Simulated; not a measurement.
# How well the gap of Si3NiP4 (I-42m) can be computed, part 2 of 3

Aim: a best estimate of the quasiparticle gap of Si3NiP4 (I-42m), with each correction and its cost laid out.

Density functionals, hybrids, G0W0, plane waves, PAW. Known limits of the many-body steps: not at the basis limit; no spin polarisation; d states lean on the start; coarse k mesh.

So far. Step 3 (HSE06): The gap stands +0.64 eV against LDA. Step 4 (PBE0): The gap stands +1.30 eV against LDA.

In doubt: one-shot GW on d or f shells is unsure (steps 6, 7, 8, 9, 10), so the values of those runs are not to be relied on; masses and optical values from hybrid runs of this build are listed as unsure (step 9), which bears on the screening that GW takes from such a start.

**5. Dielectric tensor**

The response to a uniform field gives ε∞, a yardstick for the screening that GW builds on its mesh.

This step: dielectric response by perturbation theory, LDA, plane waves, PAW.

File input.yaml:

```yaml
crystal:
  lattice:
    - [-2.5799, 2.5799, 5.175]
    - [2.5799, -2.5799, 5.175]
    - [2.5799, 2.5799, -5.175]
  atoms:
    - { symbol: Si, position: [0.5, 0.5, 0.0] }
    - { symbol: Si, position: [0.25, 0.75, 0.5] }
    - { symbol: Si, position: [0.75, 0.25, 0.5] }
    - { symbol: Ni, position: [0.0, 0.0, 0.0] }
    - { symbol: P, position: [0.6386, 0.1242, 0.0] }
    - { symbol: P, position: [0.8758, 0.8758, 0.5144] }
    - { symbol: P, position: [0.1242, 0.6386, 0.0] }
    - { symbol: P, position: [0.3614, 0.3614, 0.4856] }
kpoints:
  mp_grid: { grid: [6, 6, 6] }
hamiltonian:
  xc: lda
scf:
  occupations: { method: fixed }
dielectric: {}
```

On the command line:

```console
dft run input.yaml --threads 3 --pin off --max-ram 92160MiB --backend cuda --events-out ev --progress --plain --runs-dir out --devices 1 --max-vram 13GiB
```

Numbers of over 12 decimals in the logs are rounded to 6 here.

Log:

```text
GPUs: using 1 of 1 available (devices: 1).
[...]
GPU FFT provider: cuFFT
GPU libraries: cuBLAS 13.8.2, cuFFT 12.4.0, cuSOLVER 12.3.4
Crystal: 8 atoms, lattice volume = 137.777 Å³
Basis set: ecut = 420 eV, 2705 PW (Γ), exchange–correlation on 90×90×90 points (8 copies of the dense FFT grid, shifted against one another)
Bands: 33, of which v1, the nominal top of the filled ones, is band 25 counted from 1 (24 counted from 0)
Symmetry: 8 space group operations
k-points: 112 of 216 (irreducible under 1 space group operation, time reversal used)
[...]
GPU buffer pool allocated for 91125 grid points (all kernels)
[...]
SCF iter   1: F=—  HF=-10505.570205 eV  |F-HF|=—  |Δ(HF+E_count)|=         —  Δρ=8.61e-3  dr2=5.93e-2  ethr=1.77e-3  ⟨swp⟩=6.0  Hψ=16623  notcnv=0  defer=621
[...]
SCF iter  11: F=-10505.559126 eV  HF=-10505.559126 eV  |F-HF|=7.28e-11  |Δ(HF+E_count)|=  2.18e-11  Δρ=2.63e-7  dr2=6.93e-11  ethr=1.00e-12  ⟨swp⟩=12.7  Hψ=20844  notcnv=0
SCF 1 converged in 11 iterations: F = -10505.559126 eV  dr2 = 6.93e-11
[...]
the response reads at least the filled bands of the reference SCF and the lowest empty band at each k-point, and that SCF's band table does not vouch for those bands. The notice of the band table in this run's record says why
[...]
Free energy (F): -10505.559126 eV
[...]
Internal energy: -10505.559126 eV  (E = F + TS)
E sigma→0 (E₀):  -10505.559126 eV
Fermi energy:    8.615265 eV
[...]
--- Band table (eV; the first three rows and the last of 112) ---
  k-point 0: bands = [... 21 lower, 6.9639, 8.1970, 8.6153, 8.6153, 9.1152, 9.3011, 10.7621, 10.7621, ... 4 higher]
  k-point 1: bands = [... 21 lower, 6.9892, 7.5341, 7.8336, 8.5558, 9.2139, 10.6729, 10.7897, 11.0004, ... 4 higher]
  k-point 2: bands = [... 21 lower, 7.0210, 7.3328, 7.7047, 8.4490, 9.6312, 10.2301, 10.7385, 11.1117, ... 4 higher]
  k-point 111: bands = [... 21 lower, 6.3771, 7.5894, 7.5894, 7.6792, 8.9090, 9.0054, 9.0054, 9.2240, ... 4 higher]
--- Dielectric response (ions clamped): 3 representative field directions + reference, inside a basis on a mesh of 640 k-points (Σ response iterations 12) ---
  ε∞ (high-frequency dielectric tensor):
       18.314150    -0.000000    -0.000000
       -0.000000    18.314150    -0.000000
       -0.000000    -0.000000    19.370196
  Born effective charges Z* (e; rows j = field, columns β = displacement):
    site 0:
         2.17864   -0.00000   -0.00000
        -0.00000    2.17864    0.00000
         0.00000   -0.00000    1.88729
    site 1:
         2.15322   -0.29504   -0.00000
         0.29504    2.15322    0.00000
[...]
site 2:
[...]
site 3:
[...]
site 4:
[...]
site 5:
[...]
site 6:
[...]
0.85136   -0.85136   -0.77077
    site 7:
        -0.86797    0.38137    0.80131
         0.38137   -0.86797    0.80131
         0.85136    0.85136   -0.77077
  Z* charge neutrality: 4.304e-3 e pre-enforcement
  solved inside a basis spanned on kpoints, on 8×8×10 k-points, its susceptibility summed on 10×10×14: ε∞ is read to err by 8.5e-2, Z* by 2.7e-2 e (field_mesh: kpoints solves on kpoints); Z* is corrected for what the basis lacks
[key lines of the parts left out:]
SCF converged after 11 iterations
```

It took 84 s on 1 × NVIDIA H100 80GB HBM3 (shared by 6 runs) with 3 threads of AMD EPYC 7R13 (Zen 3), shared host; peak memory 4.7 GiB.

This step gave:

```yaml
stated_error_of_eps_infinity: 0.085
```

One over ε∞ averages 0.05, well under the quarter of exact exchange in PBE0, which by this rule of thumb may open the gap too far, though a start with so narrow a gap overstates ε∞.

High-frequency dielectric tensor:

```
18.31  0.00  0.00
 0.00 18.31  0.00
 0.00  0.00 19.37
```

**6. G0W0, 4×4×4 mesh, 179 empty bands, screening to 69 eV**

Now the one-shot GW correction: screening in the RPA, then the self-energy of the levels asked for.

This step: G0W0 on LDA, plane waves, PAW.

Changes to input.yaml since step 5:

```diff
@@ -15,3 +15,3 @@
 kpoints:
-  mp_grid: { grid: [6, 6, 6] }
+  mp_grid: { grid: [4, 4, 4] }
 hamiltonian:
@@ -20,2 +20,7 @@
   occupations: { method: fixed }
-dielectric: {}
+gw:
+  n_empty_bands: 179
+  ecut_chi: 69
+  qp_bands: [v2, c2]
+  qp_kpoints: band_edges
+  screening: { model: contour_deformation }
```

Log:

```text
GPUs: using 1 of 1 available (devices: 1).
[...]
GPU FFT provider: cuFFT
GPU libraries: cuBLAS 13.8.2, cuFFT 12.4.0, cuSOLVER 12.3.4
Crystal: 8 atoms, lattice volume = 137.777 Å³
Basis set: ecut = 420 eV, 2705 PW (Γ)
Bands: 33, of which v1, the nominal top of the filled ones, is band 25 counted from 1 (24 counted from 0)
Symmetry: 8 space group operations
[...]
k-points: 13 of 64 (time reversal used)
[...]
1    27     10.6293    -9.5474    -4.1606   -14.2917  0.7418    11.2208    11.2130  root
[...]
12    24      7.5892   -20.9874     2.7517   -18.4649  0.7048     7.8168     7.8184  root
    12    25      7.6803   -30.6169     4.5077   -26.5896  0.6660     8.1523     8.1607  root
    12    26      8.9090    -9.1674    -3.5250   -13.1641  0.7597     9.3862     9.3807  root
    12    27      9.0048   -15.5602    -2.2307   -18.3442  0.7380     9.5624     9.5580  root
[key lines of the parts left out:]
SCF converged after 8 iterations
Free energy (F): -10505.548452 eV
Fermi energy:    8.615041 eV
```

Elapsed: 19 s, on 1 × NVIDIA H100 80GB HBM3 (shared by 6 runs) with 3 threads; peak memory 1.3 GiB; 33 s of CPU time.

This step gave:

```
bands summed                                 : 204
RPA ε∞ on this mesh (eigenvalues)            : 18.94, 18.94, 20.60
plane waves in the screening matrix          : 187
G0W0 gap on the mesh                         : 0.4448 eV
k of the valence top                         : 0, 0, 0
k of the conduction bottom                   : -0.5, -0.5, -0.5
starting gap on the mesh                     : 0.2940 eV
least direct G0W0 gap on the computed points : 0.7441 eV
```

The gap on the mesh goes from 0.29 eV to 0.44 eV, a correction of +0.15 eV. Between the two edge states, bare exchange in place of the xc potential would open the gap by 6.26 eV, and correlation takes back 6.11 eV.

**7. G0W0, 4×4×4 mesh, 507 empty bands, screening to 138 eV**

Bands and screening cutoff are moved together, since each hides the error of the other.

Changes to input.yaml since step 6:

```diff
@@ -21,4 +21,4 @@
 gw:
-  n_empty_bands: 179
-  ecut_chi: 69
+  n_empty_bands: 507
+  ecut_chi: 138
   qp_bands: [v2, c2]
```

Log:

```text
GPUs: using 1 of 1 available (devices: 1).
[...]
GPU FFT provider: cuFFT
GPU libraries: cuBLAS 13.8.2, cuFFT 12.4.0, cuSOLVER 12.3.4
Crystal: 8 atoms, lattice volume = 137.777 Å³
Basis set: ecut = 420 eV, 2705 PW (Γ)
Bands: 33, of which v1, the nominal top of the filled ones, is band 25 counted from 1 (24 counted from 0)
Symmetry: 8 space group operations
[...]
k-points: 13 of 64 (time reversal used)
[...]
1    27     10.6293    -9.5474    -4.4131   -14.2917  0.7391    10.9632    10.9605  root
[...]
12    24      7.5892   -20.9874     2.5903   -18.4649  0.7008     7.6569     7.6571  root
    12    25      7.6803   -30.6169     4.4060   -26.5896  0.6606     8.0535     8.0590  root
    12    26      8.9090    -9.1674    -3.7144   -13.1641  0.7576     9.1928     9.1913  root
    12    27      9.0048   -15.5602    -2.3706   -18.3442  0.7347     9.4208     9.4181  root
[key lines of the parts left out:]
SCF converged after 8 iterations
Free energy (F): -10505.548452 eV
Fermi energy:    8.615041 eV
```

Wall time 41 s (1 × NVIDIA H100 80GB HBM3 (shared by 6 runs) with 3 threads); peak memory 2 GiB; 68 s of CPU time.

This step gave:

| Property | Result |
| --- | --- |
| bands summed | 532 |
| RPA ε∞ on this mesh (eigenvalues) | 18.88, 18.88, 20.55 |
| plane waves in the screening matrix | 485 |
| G0W0 gap on the mesh | 0.4682 eV |
| k of the valence top | 0, 0, 0 |
| k of the conduction bottom | -0.5, -0.5, -0.5 |
| starting gap on the mesh | 0.2940 eV |
| least direct G0W0 gap on the computed points | 0.7920 eV |

Against the run with 4×4×4 mesh, 179 empty bands, screening to 69 eV, the gap moves by +0.02 eV.

**8. G0W0, 4×4×4 mesh, 1091 empty bands, screening to 230 eV**

Changes to input.yaml since step 7:

```diff
@@ -21,4 +21,4 @@
 gw:
-  n_empty_bands: 507
-  ecut_chi: 138
+  n_empty_bands: 1091
+  ecut_chi: 230.0
   qp_bands: [v2, c2]
```

Log:

```text
GPUs: using 1 of 1 available (devices: 1).
[...]
GPU FFT provider: cuFFT
GPU libraries: cuBLAS 13.8.2, cuFFT 12.4.0, cuSOLVER 12.3.4
Crystal: 8 atoms, lattice volume = 137.777 Å³
Basis set: ecut = 420 eV, 2705 PW (Γ)
Bands: 33, of which v1, the nominal top of the filled ones, is band 25 counted from 1 (24 counted from 0)
Symmetry: 8 space group operations
[...]
k-points: 13 of 64 (time reversal used)
[...]
GPU buffer pool allocated for 91125 grid points (all kernels)
[...]
SCF iter   1: F=—  HF=-10505.559935 eV  |F-HF|=—  |Δ(HF+E_count)|=         —  Δρ=8.50e-3  dr2=5.73e-2  ethr=1.77e-3  ⟨swp⟩=6.0  Hψ=1945  notcnv=0  defer=67
[...]
SCF iter   8: F=-10505.548452 eV  HF=-10505.548452 eV  |F-HF|=7.35e-9  |Δ(HF+E_count)|=   1.10e-7  Δρ=2.67e-6  dr2=7.10e-9  ethr=2.00e-10  ⟨swp⟩=11.7  Hψ=2537  notcnv=0
SCF 1 converged in 8 iterations: F = -10505.548452 eV  dr2 = 7.10e-9
[...]
G₀W₀ screening: q 1/13
[... further progress lines ...]
[...]
SCF converged after 8 iterations
Free energy (F): -10505.548452 eV
[...]
Internal energy: -10505.548452 eV  (E = F + TS)
E sigma→0 (E₀):  -10505.548452 eV
Fermi energy:    8.615041 eV
[...]
--- Band table (eV; the first three rows and the last of 13) ---
  k-point 0: bands = [... 21 lower, 6.9652, 8.1978, 8.6150, 8.6150, 9.1160, 9.3011, 10.7620, 10.7620, ... 4 higher]
  k-point 1: bands = [... 21 lower, 7.0118, 7.2460, 7.5608, 8.5054, 9.3967, 10.6293, 10.8382, 11.1324, ... 4 higher]
  k-point 2: bands = [... 21 lower, 7.0657, 7.8701, 8.2202, 8.3068, 9.3016, 9.9638, 10.1724, 11.1775, ... 4 higher]
  k-point 12: bands = [... 21 lower, 6.3747, 7.5892, 7.5892, 7.6803, 8.9090, 9.0048, 9.0048, 9.2245, ... 4 higher]
[...]
0    24      8.6150   -23.4964     2.2775   -21.2316  0.7158     8.6277     8.6278  root
     0    25      8.6150   -23.4964     2.2775   -21.2316  0.7158     8.6277     8.6278  root
     0    26      9.1160   -18.4789    -1.7056   -20.5044  0.7240     9.4371     9.4359  root
     0    27      9.3011   -12.5424    -3.3623   -16.2206  0.7465     9.6187     9.6170  root
     1    24      7.5608   -26.1219     3.4966   -22.8229  0.6707     7.7569     7.7584  root
     1    25      8.5054   -23.5047     2.3957   -21.1320  0.7123     8.5284     8.5284  root
     1    26      9.3967   -10.0368    -3.7910   -14.0759  0.7525     9.6460     9.6447  root
     1    27     10.6293    -9.5474    -4.5019   -14.2917  0.7385    10.8732    10.8717  root
     2    24      8.2202   -19.7003     1.6483   -18.0044  0.7235     8.1725     8.1726  root
     2    25      8.3068   -27.1513     3.3507   -23.9348  0.6917     8.4405     8.4410  root
     2    26      9.3016   -16.0176    -2.7157   -19.0891  0.7331     9.6594     9.6574  root
     2    27      9.9638    -7.6095    -4.5567   -12.3802  0.7536    10.1789    10.1778  root
     3    24      7.7066   -24.7776     3.1165   -21.7784  0.6853     7.8235     7.8240  root
     3    25      8.2749   -24.3190     2.5976   -21.7855  0.7057     8.3389     8.3391  root
     3    26      9.8841    -9.4192    -4.0178   -13.6365  0.7501    10.0844    10.0836  root
     3    27     10.1238   -10.6620    -3.8681   -14.7761  0.7446    10.3711    10.3697  root
     6    24      7.9953   -24.6226     2.8859   -21.8143  0.6975     8.0728     8.0731  root
     6    25      8.2657   -24.9771     2.8849   -22.1698  0.7004     8.3432     8.3434  root
     6    26      9.4361    -9.8327    -3.9475   -14.0221  0.7535     9.6792     9.6780  root
     6    27      9.6779   -12.2341    -3.4073   -15.9306  0.7431     9.9686     9.9670  root
     7    24      8.1956   -24.8956     2.8793   -22.1083  0.6983     8.2873     8.2875  root
     7    25      8.1956   -24.8956     2.8793   -22.1083  0.6983     8.2873     8.2875  root
     7    26      9.8839   -10.1399    -4.1270   -14.5192  0.7466    10.1376    10.1362  root
     7    27      9.8839   -10.1399    -4.1270   -14.5192  0.7466    10.1376    10.1362  root
[...]
10    24      7.7624   -28.9014     4.0294   -25.0953  0.6675     7.9838     7.9857  root
    10    25      7.9077   -26.4384     3.4017   -23.1805  0.6844     8.0508     8.0515  root
    10    26      9.3710    -9.8790    -3.7038   -13.7959  0.7556     9.5849     9.5841  root
    10    27     10.4671    -8.6223    -4.4350   -13.2758  0.7483    10.6867    10.6856  root
    12    24      7.5892   -20.9874     2.5209   -18.4649  0.6989     7.5876     7.5876  root
    12    25      7.6803   -30.6169     4.3368   -26.5896  0.6561     7.9860     7.9898  root
    12    26      8.9090    -9.1674    -3.7827   -13.1641  0.7570     9.1238     9.1230  root
    12    27      9.0048   -15.5602    -2.4369   -18.3442  0.7328     9.3535     9.3519  root
```

It took 3.1 min on 1 × NVIDIA H100 80GB HBM3 (shared by 6 runs) with 3 threads; peak memory 4.6 GiB.

Numbers from this step:

```yaml
bands_summed: 1116
rpa_eps_infinity_on_this_mesh_eigenvalues: 18.86, 18.86, 20.52
plane_waves_in_the_screening_matrix: 1065
q_points_in_the_mesh: 64
g0w0_gap_on_the_mesh: 0.4952 eV
k_of_the_valence_top: 0, 0, 0
k_of_the_conduction_bottom: -0.5, -0.5, -0.5
starting_gap_on_the_mesh: 0.2940 eV
z_at_the_valence_top: 0.7158
z_at_the_conduction_bottom: 0.7570
least_direct_g0w0_gap_on_the_computed_points: 0.8082 eV
```

Against the run with 4×4×4 mesh, 507 empty bands, screening to 138 eV, the gap moves by +0.03 eV.

Limits: finite bands, cutoff and mesh; no spin polarisation; d states lean on the start; coarse k mesh. v1 is the top filled band, c1 the lowest empty one. Levels before and after the correction, in eV, zero at the valence-band top of each column:

```tsv
	conduction bottom	valence top
Kohn-Sham	0.29	0.00
G0W0	0.50	0.00
```

```tsv
	level	occupation	energy (eV)
Kohn-Sham	Γ v2-v1	2	0.000
Kohn-Sham	Γ c1	0	0.501
Kohn-Sham	Γ c2	0	0.686
Kohn-Sham	(-0.5 -0.5 -0.5) v2	2	-1.026
Kohn-Sham	(-0.5 -0.5 -0.5) v1	2	-0.935
Kohn-Sham	(-0.5 -0.5 -0.5) c1	0	0.294
Kohn-Sham	(-0.5 -0.5 -0.5) c2	0	0.390
G0W0	Γ v2-v1	2	0.000
G0W0	Γ c1	0	0.808
G0W0	Γ c2	0	0.989
G0W0	(-0.5 -0.5 -0.5) v2	2	-1.040
G0W0	(-0.5 -0.5 -0.5) v1	2	-0.638
G0W0	(-0.5 -0.5 -0.5) c1	0	0.495
G0W0	(-0.5 -0.5 -0.5) c2	0	0.724
```

How the two edges are built up, in eV (the quasiparticle level is the starting level plus Σx plus Σc less Vxc):

```tsv
run	edge	start	Σx	Σc	Vxc	Z	QP
204 bands	valence top	8.62	-23.50	2.59	-21.23	0.72	8.94
204 bands	conduction bottom	8.91	-9.17	-3.52	-13.16	0.76	9.38
532 bands	valence top	8.62	-23.50	2.37	-21.23	0.72	8.72
532 bands	conduction bottom	8.91	-9.17	-3.71	-13.16	0.76	9.19
1116 bands	valence top	8.62	-23.50	2.28	-21.23	0.72	8.63
1116 bands	conduction bottom	8.91	-9.17	-3.78	-13.16	0.76	9.12
```

**9. G0W0@HSE06, 4×4×4 mesh, 1091 empty bands, screening to 230 eV**

One-shot GW remembers its start. Another functional's orbitals and levels show by how much.

This step: G0W0 on HSE06, plane waves, PAW.

Changes to input.yaml since step 8:

```diff
@@ -17,3 +17,3 @@
 hamiltonian:
-  xc: lda
+  xc: hse06
 scf:
```

Log:

```text
GPUs: using 1 of 1 available (devices: 1).
[...]
GPU FFT provider: cuFFT
GPU libraries: cuBLAS 13.8.2, cuFFT 12.4.0, cuSOLVER 12.3.4
Crystal: 8 atoms, lattice volume = 137.777 Å³
Basis set: ecut = 420 eV, 2705 PW (Γ)
Bands: 33, of which v1, the nominal top of the filled ones, is band 25 counted from 1 (24 counted from 0)
Symmetry: 8 space group operations
[...]
k-points: 13 of 64 (time reversal used)
[...]
1    26      9.9592    -9.2189    -3.7704   -12.9338  0.7844     9.9037     9.9036  root
     1    27     11.3058    -9.0624    -4.3297   -13.2528  0.7714    11.1669    11.1666  root
[...]
12    24      7.3986   -22.4483     2.7406   -20.0731  0.7330     7.7615     7.7639  root
    12    25      7.4639   -30.3733     4.1161   -27.0673  0.7018     8.2605     8.2740  root
    12    26      9.4301    -8.3958    -3.7811   -12.0896  0.7880     9.3429     9.3428  root
    12    27      9.4639   -13.1842    -2.8290   -16.1782  0.7734     9.6290     9.6288  root
[key lines of the parts left out:]
Free energy (F): -10773.430915 eV
Fermi energy:    8.487303 eV
```

Elapsed: 3.8 min, on 1 × NVIDIA H100 80GB HBM3 (shared by 6 runs) with 3 threads; peak memory 4.7 GiB.

Numbers from this step:

```yaml
bands_summed: 1116
rpa_eps_infinity_on_this_mesh_eigenvalues: 11.65, 11.65, 12.49
plane_waves_in_the_screening_matrix: 1065
g0w0_gap_on_the_mesh: 0.5848 eV
k_of_the_valence_top: 0, 0, 0
k_of_the_conduction_bottom: -0.5, -0.5, -0.5
starting_gap_on_the_mesh: 0.9305 eV
least_direct_g0w0_gap_on_the_computed_points: 0.9450 eV
```

Against the run with 4×4×4 mesh, 1091 empty bands, screening to 230 eV on LDA, the gap moves by +0.09 eV, while the start moved by +0.64 eV.

**10. G0W0@LDA, 4×4×4 mesh, 1091 empty bands, screening to 230 eV, plasmon pole**

A plasmon pole stands in for the full frequency dependence of the screening; this run shows what that costs in accuracy.

This step: G0W0 on LDA, plane waves, PAW.

Changes to input.yaml since step 9:

```diff
@@ -17,3 +17,3 @@
 hamiltonian:
-  xc: hse06
+  xc: lda
 scf:
@@ -25,2 +25,2 @@
   qp_kpoints: band_edges
-  screening: { model: contour_deformation }
+  screening: { model: godby_needs }
```

Log:

```text
GPUs: using 1 of 1 available (devices: 1).
[...]
GPU FFT provider: cuFFT
GPU libraries: cuBLAS 13.8.2, cuFFT 12.4.0, cuSOLVER 12.3.4
Crystal: 8 atoms, lattice volume = 137.777 Å³
Basis set: ecut = 420 eV, 2705 PW (Γ)
Bands: 33, of which v1, the nominal top of the filled ones, is band 25 counted from 1 (24 counted from 0)
Symmetry: 8 space group operations
[...]
k-points: 13 of 64 (time reversal used)
[...]
1    27     10.6293    -9.5474    -4.4429   -14.2917  0.7687    10.9314    10.9307  root
[...]
12    24      7.5892   -20.9874     2.5928   -18.4649  0.7411     7.6595     7.6595  root
    12    25      7.6803   -30.6169     4.4964   -26.5896  0.7055     8.1475     8.1494  root
    12    26      8.9090    -9.1674    -3.7486   -13.1641  0.7757     9.1575     9.1571  root
    12    27      9.0048   -15.5602    -2.3463   -18.3442  0.7533     9.4433     9.4425  root
[key lines of the parts left out:]
SCF converged after 8 iterations
Free energy (F): -10505.548452 eV
Fermi energy:    8.615041 eV
```

It took 2.4 min on 1 × NVIDIA H100 80GB HBM3 (shared by 6 runs) with 3 threads; peak memory 9.1 GiB.

Numbers from this step:

| Property | Result |
| --- | --- |
| bands summed | 1116 |
| plasmon-pole fit frequency | 22.37 eV |
| RPA ε∞ on this mesh (eigenvalues) | 18.86, 18.86, 20.52 |
| plane waves in the screening matrix | 1065 |
| G0W0 gap on the mesh | 0.4006 eV |
| k of the valence top | 0, 0, 0 |
| k of the conduction bottom | -0.5, -0.5, -0.5 |
| starting gap on the mesh | 0.2940 eV |
| least direct G0W0 gap on the computed points | 0.7971 eV |

Against the run with 4×4×4 mesh, 1091 empty bands, screening to 230 eV, the gap moves by −0.09 eV.

(Continued in part 3 of 3.)

[Paths, hosts, dates, memory and timing lines, banners, echoed tables and standing remarks are left out of the program output.]

[Logs are printed without paths, hosts, clocks, repeated set-up lines and the standing remarks that a program may print on its own settings, such as how far it seeks lower states.]

[Runs of the session that timed out or met a known fault of the program may be left out.]

[Cells called generated may have been cut or substituted from an entry of the Crystallography Open Database or the Materials Project.]

[Hosts, paths, dates, database ids (printed as entryN), source tags and the programs' standing remarks are cut or masked in the printed files.]
